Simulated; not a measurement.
# Preparing KLaPdO3 (C2/m) as a host crystal, part 2 of 3

Before any defect goes in: KLaPdO3 (C2/m) at rest, and how it screens a charge.

Plane-wave PAW DFT, PBEsol; relaxation of the host's cell and atoms; PAW set soft_1 (the session's first sound run).

So far: Starting point; Host cell relaxation.

## (3) Dielectric tensors of the host

The response to a uniform electric field gives the electronic dielectric tensor.

This step: plane-wave PAW DFPT, PBEsol; dielectric tensors, Born charges and zone-centre modes of the host; PAW set soft_1.

The input, eps/input.yaml:

```yaml
crystal:
  lattice:
    - [6.6615195358, -1.9763110603, -0.001373651]
    - [6.6615195358, 1.9763110603, -0.001373651]
    - [-1.9934047574, 0.0, 7.1661724148]
  atoms:
    - { symbol: K, position: [0.3579519632, 0.3579519632, 0.4342341088] }
    - { symbol: K, position: [0.6420480368, 0.6420480368, 0.5657658912] }
    - { symbol: La, position: [0.6504775416, 0.6504775416, 0.083993982] }
    - { symbol: La, position: [0.3495224584, 0.3495224584, 0.916006018] }
    - { symbol: Pd, position: [0.0065346791, 0.0065346791, 0.7736522775] }
    - { symbol: Pd, position: [0.9934653209, 0.9934653209, 0.2263477225] }
    - { symbol: O, position: [0.833713918, 0.833713918, 0.1376357869] }
    - { symbol: O, position: [0.166286082, 0.166286082, 0.8623642131] }
    - { symbol: O, position: [0.4926505615, 0.4926505615, 0.1941397664] }
    - { symbol: O, position: [0.5073494385, 0.5073494385, 0.8058602336] }
    - { symbol: O, position: [0.1510895403, 0.1510895403, 0.286410755] }
    - { symbol: O, position: [0.8489104597, 0.8489104597, 0.713589245] }
basis:
  ecutwfc: 420
hamiltonian:
  xc: pbesol
  pseudopotentials: { kind: paw, paw: { folder: soft_1 }, xc_functional: pbe }
kpoints:
  mp_grid: { grid: [6, 6, 4] }
scf:
  occupations: { method: fixed }
  max_iter: 100
phonons:
  method: dfpt
  dielectric: true
  rigid_motions: translations
```

Started as:

```bash
$ dft run input.yaml --threads 4 --pin off --max-ram 15073MiB --backend cpu --events-out ev --progress --plain --runs-dir out
```

Numbers of over 12 decimals in the logs are rounded to 6 here.

What it wrote:

```text
[...]
Crystal: 12 atoms, lattice volume = 188.678 Å³
Basis set: ecut = 420 eV, 3691 PW (Γ), exchange–correlation on 96×96×100 points (8 copies of the dense FFT grid, shifted against one another)
Bands: 68, of which v1, the nominal top of the filled ones, is band 56 counted from 1 (55 counted from 0)
Symmetry: 4 space group operations
k-points: 76 of 144 (irreducible under 1 space group operation, time reversal used)
[...]
SCF iter   1: F=—  HF=-32576.524873 eV  |F-HF|=—  |Δ(HF+E_count)|=         —  Δρ=5.97e-1  dr2=1.39e3  ethr=3.10e-3  ⟨swp⟩=4.4  Hψ=16621  notcnv=0  defer=466
[...]
SCF iter  20: F=-32542.451838 eV  HF=-32542.451838 eV  |F-HF|=1.09e-11  |Δ(HF+E_count)|=  4.73e-11  Δρ=7.45e-8  dr2=1.55e-11  ethr=1.00e-12  ⟨swp⟩=19.9  Hψ=45055  notcnv=0
SCF 1 converged in 20 iterations: F = -32542.451838 eV  dr2 = 1.55e-11
[...]
NSCF: frozen V_eff on 3 k-points
DFPT response loops at Γ: preconditioner auto → Resta (q_TF=auto, 2.501 Å⁻¹)  ε∞=14.2 (no band partly filled); β = 1.00, the filter's whole step (`scf.mixing.beta` (0.50) is not read by the response loops at its default; [...]
── the response to a field inside a basis, on 12×12×6 k-points: an SCF that follows is theirs, and a resumed run solves both again ──
Bands: 57, of which v1, the nominal top of the filled ones, is band 56 counted from 1 (55 counted from 0)
k-points: 234 of 864
[...]
Eigensolver: Dense (234 Hₖ)
SCF iter   1: F=—  HF=-32542.211339 eV  |F-HF|=—  |Δ(HF+E_count)|=         —  Δρ=5.94e-4  dr2=2.21e-4  ethr=1.00e-1
[...]
SCF iter   6: F=-32542.211433 eV  HF=-32542.211433 eV  |F-HF|=3.57e-8  |Δ(HF+E_count)|=   7.06e-9  Δρ=6.44e-6  dr2=9.87e-8  ethr=5.42e-10
SCF 1 converged in 6 iterations: F = -32542.211433 eV  dr2 = 9.87e-8
[...]
WARN: field response: ε∞ stands inside a basis, on 12×12×6 points; [...]
SCF converged after 20 iterations
Free energy (F): -32542.451838 eV
[...]
Internal energy: -32542.451838 eV  (E = F + TS)
E sigma→0 (E₀):  -32542.451838 eV
Fermi energy:    10.054292 eV
[...]
--- Band table (eV; the first three rows and the last of 76) ---
[...]
[... further k-points left out ...]
--- Phonons (Γ-DFPT): 18 representative perturbations + reference, on 76 of 144 k-points (Σ response iterations 75) ---
  k mesh reduced under 1 symmetry operation, with k and −k counted as one. Each operation leaves every solved perturbation unchanged. A smaller set is not considered because the run solves the response to a homogeneous field
  ASR residual: 1.145e-4 → 0.000e0 eV/Å²; symmetrization residual: 1.698e-5 eV/Å²
  ASR residual per site (eV/Å²): 2.44e-5 2.44e-5 4.84e-5 4.84e-5 5.33e-5 5.33e-5 2.28e-5 2.28e-5 3.53e-5 3.53e-5 1.15e-4 1.15e-4
  Γ frequencies (cm⁻¹): 0.00 0.00 0.00 84.39 90.67 94.21 98.07 100.32 110.69 119.71 125.39 126.48 133.54 142.27 165.01 165.72 174.59 185.21 215.38 242.27 248.81 255.40 267.59 276.66 306.02 307.33 328.69 335.31 346.28 362.06 462.43 481.63 524.25 527.77 623.62 [...]
  ε∞ (high-frequency dielectric tensor):
        5.717670    -0.000000     0.124066
       -0.000000     7.286626    -0.000000
        0.124066    -0.000000     4.297637
  ε⁰ (static dielectric tensor: ions relaxed, cell fixed):
       15.249495    -0.000000    -0.510235
       -0.000000    18.482693    -0.000000
       -0.510235    -0.000000     9.978160
  ε⁰ − ε∞ (ionic part):
        9.531825    -0.000000    -0.634301
       -0.000000    11.196068    -0.000000
       -0.634301    -0.000000     5.680523
  softest optical mode at Γ: 84.39 cm⁻¹; the repairs (sum rule, projections) moved no ω² at Γ by more than (3.56 cm⁻¹)²
  Born effective charges Z* (e; rows j = field, columns β = displacement):
    site 0:
         1.21465    0.00000    0.07343
         0.00000    1.09474   -0.00000
         0.01094   -0.00000    1.60607
    site 1:
         1.21465    0.00000    0.07343
         0.00000    1.09474   -0.00000
         0.01094   -0.00000    1.60607
    site 2:
         4.96024    0.00000   -0.26959
        -0.00000    4.21181   -0.00000
         0.08102   -0.00000    2.93313
    site 3:
         4.96024    0.00000   -0.26959
        -0.00000    4.21181   -0.00000
         0.08102   -0.00000    2.93313
    site 4:
         1.88991   -0.00000    0.65283
        -0.00000    2.42360    0.00000
         0.55248    0.00000   -0.42969
    site 5:
         1.88991   -0.00000    0.65283
        -0.00000    2.42360    0.00000
         0.55248    0.00000   -0.42969
    site 6:
        -3.80624   -0.00000   -0.30414
         0.00000   -1.74141    0.00000
        -0.30299    0.00000   -1.34912
    site 7:
        -3.80624   -0.00000   -0.30414
         0.00000   -1.74141    0.00000
        -0.30299    0.00000   -1.34912
    site 8:
        -1.59812    0.00000   -0.10514
         0.00000   -3.90773    0.00000
        -0.10124    0.00000   -1.11591
    site 9:
        -1.59812    0.00000   -0.10514
         0.00000   -3.90773    0.00000
        -0.10124    0.00000   -1.11591
    site 10:
        -2.66044    0.00000   -0.04739
[...]
site 11:
[...]
Z* charge neutrality: 4.557e-2 e pre-enforcement
  solved inside a basis spanned on kpoints, on 12×12×6 k-points, its susceptibility summed on 14×14×8: ε∞ is read to err by 5.9e-2, Z* by 5.4e-2 e (field_mesh: kpoints solves on kpoints); Z* is corrected for what the basis lacks
  optical modes at Γ without the LO–TO term, one row a degenerate level:
      ω (cm⁻¹)  modes    IR ((D/Å)²/amu)
[...]
optical modes at Γ + LO–TO along q̂ = [1.0000, 0.0000, 0.0000]:
      ω (cm⁻¹)  modes    IR ((D/Å)²/amu)
[...]
optical modes at Γ + LO–TO along q̂ = [0.0000, 1.0000, 0.0000]:
      ω (cm⁻¹)  modes    IR ((D/Å)²/amu)
[...]
optical modes at Γ + LO–TO along q̂ = [0.0000, 0.0000, 1.0000]:
      ω (cm⁻¹)  modes    IR ((D/Å)²/amu)
[...]
306.02      1            14.9937
        320.66      1            13.9529
        328.69      1             0.0000
        335.31      1             0.0000
        362.06      1             0.0000
        378.74      1            12.6492
        475.12      1            42.6054
        481.63      1             0.0000
        524.80      1            10.4260
        527.77      1             0.0000
        623.62      1             0.0000
        630.56      1            48.3072
```

Elapsed: 28 min, on 4 threads of Arm Neoverse V1, shared host; peak memory 5.1 GiB; 1.7 h of CPU time.

The column dr2 measures how far the density is from self-consistency, as an energy; F and HF (Harris–Foulkes) agree once it is small.

Electronic dielectric tensor:

```
5.72 0.00 0.12
0.00 7.29 0.00
0.12 0.00 4.30
```

Static dielectric tensor:

```
15.25  0.00 -0.51
 0.00 18.48  0.00
-0.51  0.00  9.98
```

The principal values of the electronic dielectric tensor are 4.29, 5.73 and 7.29. The principal values of the static dielectric tensor are 9.93, 15.30 and 18.48.

## (4) Primitive cell on a dense mesh

A dense mesh gives the host's converged energy, against which the supercell's sampling is tested.

This step: plane-wave PAW DFT, PBEsol; single point of the host's primitive cell on a dense mesh; PAW set soft_1.

dense/input.yaml, as its differences from eps/input.yaml of step 3:

```diff
@@ -20,2 +20,3 @@
   ecutwfc: 420
+  xc_grid: 2
 hamiltonian:
@@ -24,9 +25,5 @@
 kpoints:
-  mp_grid: { grid: [6, 6, 4] }
+  mp_grid: { grid: [7, 7, 4] }
 scf:
-  occupations: { method: fixed }
-  max_iter: 100
-phonons:
-  method: dfpt
-  dielectric: true
-  rigid_motions: translations
+  occupations: { method: fermi_dirac, width: 0.01 }
+  max_iter: 80
```

What it wrote:

```text
[...]
Crystal: 12 atoms, lattice volume = 188.678 Å³
Basis set: ecut = 420 eV, 3691 PW (Γ), exchange–correlation on 96×96×100 points (8 copies of the dense FFT grid, shifted against one another)
Bands: 68, of which v1, the nominal top of the filled ones, is band 56 counted from 1 (55 counted from 0)
Symmetry: 4 space group operations
[...]
k-points: 60 of 196
[...]
SCF iter   1: F=—  HF=-32576.568373 eV  |F-HF|=—  |Δ(HF+E_count)|=         —  Δρ=5.95e-1  dr2=1.38e3  ethr=3.10e-3  ⟨swp⟩=7.0  Hψ=15558  notcnv=0
[...]
SCF iter  13: F=-32542.454888 eV  HF=-32542.454888 eV  |F-HF|=7.12e-8  |Δ(HF+E_count)|=   1.80e-7  Δρ=9.02e-6  dr2=1.44e-7  ethr=1.68e-10  ⟨swp⟩=18.3  Hψ=22249  notcnv=0
SCF 1 converged in 13 iterations: F = -32542.454888 eV  dr2 = 1.44e-7
[...]
SCF converged after 13 iterations
Free energy (F): -32542.454888 eV
[...]
Internal energy: -32542.454888 eV  (E = F + TS)
E sigma→0 (E₀):  -32542.454888 eV
Fermi energy:    10.195804 eV
[...]
```

Run time: 24 s. Hardware: 4 threads; peak memory 1 GiB.

## (5) Self-consistent run

This step: plane-wave PAW DFT, PBEsol; single point of the defect-free supercell, a test of its k-points; PAW set soft_1.

System of this step: KLaPdO3 (C2/m). Symmetry: C2/m, No. 12, monoclinic system. Conventional cell: a = 13.323 Å, b = 3.953 Å, c = 7.438 Å, α = 90.00°, β = 105.56°, γ = 90.00°. K has 7 O at 2.68 to 2.94 Å nearest. Nearest to La lie 7 O at 2.37 to 2.62 Å. Nearest to Pd lie 4 O at 1.99 to 2.05 Å. Nearest to O lie 1 Pd at 2.05 Å and 3 La at 2.37 to 2.62 Å and 2 K at 2.91 Å. O has 2 Pd at 1.99 Å and 2 La at 2.41 to 2.45 Å and 2 K at 2.85 to 2.94 Å nearest. O has 1 Pd at 2.03 Å and 2 La at 2.48 Å and 3 K at 2.68 to 2.89 Å nearest. Farther neighbours and most contacts between anions are not listed.

The input, pristine.sampling/input.yaml:

```yaml
crystal:
  lattice:
    - [0.0, -7.9052442411, 0.0]
    - [-6.6615195358, 1.9763110603, 0.001373651]
    - [1.9934047574, 0.0, -7.1661724148]
  atoms:
    - { symbol: K, position: [0.3210240184, 0.2840960735, 0.5657658912] }
    - { symbol: K, position: [0.1789759816, 0.7159039265, 0.4342341088] }
    - { symbol: La, position: [0.1747612292, 0.6990449167, 0.916006018] }
    - { symbol: La, position: [0.3252387708, 0.3009550833, 0.083993982] }
    - { symbol: Pd, position: [0.4967326604, 0.9869306419, 0.2263477225] }
    - { symbol: Pd, position: [0.0032673396, 0.0130693581, 0.7736522775] }
    - { symbol: O, position: [0.083143041, 0.3325721641, 0.8623642131] }
    - { symbol: O, position: [0.416856959, 0.6674278359, 0.1376357869] }
    - { symbol: O, position: [0.2536747192, 0.0146988771, 0.8058602336] }
    - { symbol: O, position: [0.2463252808, 0.9853011229, 0.1941397664] }
    - { symbol: O, position: [0.4244552298, 0.6978209194, 0.713589245] }
    - { symbol: O, position: [0.0755447702, 0.3021790806, 0.286410755] }
    - { symbol: K, position: [0.8210240184, 0.2840960735, 0.5657658912] }
    - { symbol: K, position: [0.6789759816, 0.7159039265, 0.4342341088] }
    - { symbol: La, position: [0.6747612292, 0.6990449167, 0.916006018] }
    - { symbol: La, position: [0.8252387708, 0.3009550833, 0.083993982] }
    - { symbol: Pd, position: [0.9967326604, 0.9869306419, 0.2263477225] }
    - { symbol: Pd, position: [0.5032673396, 0.0130693581, 0.7736522775] }
    - { symbol: O, position: [0.583143041, 0.3325721641, 0.8623642131] }
    - { symbol: O, position: [0.916856959, 0.6674278359, 0.1376357869] }
    - { symbol: O, position: [0.7536747192, 0.0146988771, 0.8058602336] }
    - { symbol: O, position: [0.7463252808, 0.9853011229, 0.1941397664] }
    - { symbol: O, position: [0.9244552298, 0.6978209194, 0.713589245] }
    - { symbol: O, position: [0.5755447702, 0.3021790806, 0.286410755] }
basis:
  ecutwfc: 420
  xc_grid: 2
hamiltonian:
  xc: pbesol
  pseudopotentials: { kind: paw, paw: { folder: soft_1 }, xc_functional: pbe }
kpoints:
  mp_grid: { grid: [1, 1, 1], shift: [0.25, 0.25, 0.25] }
scf:
  occupations: { method: fermi_dirac, width: 0.01 }
  max_iter: 80
```

What it wrote:

```text
[...]
Crystal: 24 atoms, lattice volume = 377.356 Å³
Basis set: ecut = 420 eV, 7387 PW (Γ), exchange–correlation on 108×96×100 points (8 copies of the dense FFT grid, shifted against one another)
Bands: 136, of which v1, the nominal top of the filled ones, is band 112 counted from 1 (111 counted from 0)
Symmetry: 4 space group operations
[...]
k-points: 1
[...]
SCF iter   1: F=—  HF=-65153.173513 eV  |F-HF|=—  |Δ(HF+E_count)|=         —  Δρ=6.03e-1  dr2=2.84e3  ethr=3.10e-3  ⟨swp⟩=7.0  Hψ=546  notcnv=0
[...]
SCF iter  13: F=-65085.023167 eV  HF=-65085.023167 eV  |F-HF|=2.91e-8  |Δ(HF+E_count)|=   1.82e-7  Δρ=6.99e-6  dr2=2.35e-7  ethr=1.68e-10  ⟨swp⟩=2.0  Hψ=434  notcnv=0
SCF 1 converged in 13 iterations: F = -65085.023167 eV  dr2 = 2.35e-7
[...]
SCF converged after 13 iterations
Free energy (F): -65085.023167 eV
[...]
Internal energy: -65085.023167 eV  (E = F + TS)
E sigma→0 (E₀):  -65085.023167 eV
Fermi energy:    10.489268 eV
[...]
```

Run time: 2.9 s. Hardware: 4 threads; peak memory 0.62 GiB; 8.7 s of CPU time.

Numbers from this step:

| Quantity | Value |
| --- | --- |
| energy over dense mesh | -0.004725 eV/atom |

(Continued in part 3 of 3.)

[Logs are printed without paths, hosts, clocks, repeated set-up lines and the standing remarks that a program may print on its own settings, such as how far it seeks lower states.]

[Hosts, paths, dates, database ids (printed as entryN), source tags and the programs' standing remarks are cut or masked in the printed files.]

[Runs of the host that timed out are not shown.]

[For some hosts the program warned that the k-mesh of the response run may be too coarse for force constants and the static dielectric constant; such warnings are not always shown.]
